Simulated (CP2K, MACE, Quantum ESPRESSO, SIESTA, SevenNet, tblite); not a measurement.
# Which site? Ga in place of Al in amorphous Al2O3 at 2.87 g/cm^3 (90 atoms), by several methods

At which of several sites of amorphous Al2O3 at 2.87 g/cm^3 (90 atoms) does Ga in place of Al cost least, and do cheaper methods find the same site as plane waves?

The results are calculated values.

## 1. Set-up

The cell holds 90 atoms (36 Al and 54 O), with edges of 10.21, 10.21 and 10.21 Å. Recipe: 90 atoms (36 Al, 54 O) placed at random at 2.87 g/cm³, melted at 5000 K for 10 ps at fixed volume with the Morse and Coulomb pair potential with partial charges (Pedone, Malavasi, Menziani, Cormack and Segre, J. Phys. Chem. B 110, 11780 (2006)). Quenched from 5000 K to 300 K at 50 K/ps and fixed volume, held 5 ps, then minimised at fixed cell. Then the atoms were relaxed with SevenNet 0 in the fixed cell.

## 2. The reference input

Quantum ESPRESSO 7.5: Kohn-Sham DFT, PBE, SSSP efficiency 1.3.0 pseudopotentials, plane waves. Its input, pw.in, for the unchanged cell:

```
&control
  calculation = 'scf'
  pseudo_dir = './pseudo'
  outdir = './tmp'
  disk_io = 'none'
  tprnfor = .true.
  tstress = .true.
/
&system
  ibrav = 0
  nat = 90
  ntyp = 2
  ecutwfc = 70
  ecutrho = 560
  nosym = .true.
  occupations = 'smearing'
  smearing = 'fd'
  degauss = 0.003675
/
&electrons
  conv_thr = 4.5e-07
  electron_maxstep = 100
  mixing_beta = 0.4
  mixing_mode = 'plain'
  diagonalization = 'david'
/
ATOMIC_SPECIES
Al 26.982 Al.upf
O 15.999 O.upf
CELL_PARAMETERS angstrom
10.20570 0.00000 0.00000
0.00000 10.20570 0.00000
0.00000 0.00000 10.20570
ATOMIC_POSITIONS crystal
Al 0.78706 0.44411 0.42582
Al 0.45280 0.74075 0.55397
Al 0.14790 0.77575 0.05506
Al 0.90354 0.95994 0.95390
[... 84 atom lines left out ...]
O 0.90779 0.31419 0.14282
O 0.05188 0.37268 0.93188
K_POINTS gamma
```

```console
$ OMP_NUM_THREADS=1 mpirun -np 4 pw.x -in pw.in > output.txt
```

It took 3.4 min on 4 MPI ranks of Arm Neoverse V1, shared host; peak memory 4.8 GiB; 14 min of CPU time.

It converged with an r.m.s. force component of 0.046 eV/Å and a pressure of -2.8 GPa.

## 3. The levels

The levels share the cells and solve them as single points, though not every level runs every cell. CPU time is summed over a level's finished runs, on a host shared with the other runs, so it is rough; the force column is the median over cells of the r.m.s. difference of force components from the reference.

| level | basis or training data | k-points | runs finished | CPU time | peak memory (GiB) | force difference (meV/Å) |
| --- | --- | --- | --- | --- | --- | --- |
| QE, PBE | plane waves, SSSP efficiency, 70/560 Ry | Γ | 6 of 6 | 1.9 h | 4.8 | reference |
| CP2K double zeta, PBE | DZVP-MOLOPT-SR, GTH-PBE potentials, 800 Ry | Γ | 5 of 5 | - | - | 43 |
| SIESTA DZP, PBE | DZP orbitals, shift 0.01 Ry, mesh 500 Ry | Γ | 5 of 5 | - | - | 96 |
| CP2K double zeta, LDA | DZVP-MOLOPT-SR, GTH-PADE potentials, 800 Ry | Γ | 5 of 5 | - | - | 113 |
| CP2K double zeta, PBE+D3(BJ) | DZVP-MOLOPT-SR, GTH-PBE potentials, 800 Ry | Γ | 5 of 5 | - | - | 43 |
| tblite GFN1-xTB | tight binding with its own dispersion term | Γ | 5 of 5 | - | - | 303 |
| MACE MPA-0 medium | trained on PBE(+U) plane-wave data | - | 6 of 6 | - | - | 36 |
| SevenNet 0 | trained on PBE(+U) plane-wave data | - | 6 of 6 | - | - | 43 |

The reference's own r.m.s. force component runs from 42 to 48 meV/Å over these cells. SevenNet 0 relaxed the atoms, so in the cells that it relaxed its own forces are small, and its entry isn't an independent test there.

## 4. The sites

Each changed cell was relaxed with SevenNet 0 before the single points. Neighbours are the site's nearest atoms before the change.

```csv
site,nearest atoms,their mean distance (Å),atoms within 6 Å,largest move on relaxing (Å),longest force left in the reference (eV/Å)
Al28,O5,1.93,69,0.20,0.16
Al14,O4,1.82,70,0.17,0.17
Al25,O4,1.79,74,0.22,0.18
Al1,O4,1.78,76,0.10,0.16
Al18,O5,1.87,73,0.11,0.15
```

## 5. Site energies

All changed cells hold the same atoms, so within one level their energies compare with no chemical potential. Energies in eV, less that of Al28, the reference's cheapest site; the last column is the largest deviation from the reference once each row's mean is taken off.

| level | Al28 | Al14 | Al25 | Al1 | Al18 | cheapest | largest deviation |
| --- | --- | --- | --- | --- | --- | --- | --- |
| QE, PBE | 0.00 | 0.00 | 0.12 | 0.21 | 0.23 | Al28 | - |
| CP2K double zeta, PBE | 0.00 | 0.00 | 0.14 | 0.24 | 0.26 | Al14 | 0.02 |
| SIESTA DZP, PBE | 0.00 | -0.05 | 0.02 | 0.21 | 0.24 | Al14 | 0.07 |
| CP2K double zeta, LDA | 0.00 | 0.02 | 0.18 | 0.23 | 0.25 | Al28 | 0.03 |
| CP2K double zeta, PBE+D3(BJ) | 0.00 | 0.00 | 0.14 | 0.24 | 0.26 | Al14 | 0.02 |
| tblite GFN1-xTB | 0.00 | -0.18 | -0.08 | -0.19 | -0.12 | Al1 | 0.23 |
| MACE MPA-0 medium | 0.00 | 0.02 | 0.13 | 0.21 | 0.19 | Al28 | 0.04 |
| SevenNet 0 | 0.00 | 0.01 | 0.13 | 0.21 | 0.24 | Al28 | 0.00 |

## 6. What came out

In the reference the cheapest site is Al28 (O5) and the dearest Al18 (O5), 0.23 eV higher. 3 of the 7 other levels pick the same cheapest site; CP2K double zeta, PBE picks Al14, SIESTA DZP, PBE picks Al14, CP2K double zeta, PBE+D3(BJ) picks Al14 and tblite GFN1-xTB picks Al1. The two cheapest sites lie only 0.0042 eV apart in the reference, so their order is fragile.

SevenNet 0 follows the reference most closely (0.00 eV at worst) and tblite GFN1-xTB least (0.23 eV). The other programs at PBE deviate by 0.07 eV at most, the learned potentials by 0.00 to 0.04 eV. The reference's gap of 3.43 eV in the unchanged cell becomes 3.31 eV (Al28), 3.34 eV (Al14), 3.37 eV (Al25), 3.37 eV (Al1) and 3.37 eV (Al18).

Caveats: The geometries are those of SevenNet 0; forces of up to 0.18 eV/Å remain in the reference, so relaxing in DFT would lower the energies, by amounts that can differ from site to site. For SevenNet 0 alone these are relaxed energies. Defects interact with their periodic images. Only 5 of the 36 Al sites are compared. Learned potentials don't solve for electrons, so the charge or spin state of a defect can't be set in them. The quench rate of 50 K/ps is many orders above laboratory rates, so the cell is likely richer in defects and strain than a real sample. The reference samples only Γ, in a cell whose shortest periodic width is 10 Å. The reference isn't exact: its cutoffs and mesh weren't converged further here. SIESTA's automatically made basis is far from complete, and its potentials were converted by us (checked for H, C, O, Si, Ge and Ca alone). Where levels are smeared, the DFT runs use Fermi–Dirac occupations at 580 K (0.05 eV), and energies are free energies.

[Logs are printed without paths, hosts, clocks, repeated set-up lines and the standing remarks that a program may print on its own settings, such as how far it seeks lower states.]

[Hosts, paths, dates, database ids (printed as entryN), source tags and the programs' standing remarks are cut or masked in the printed files.]
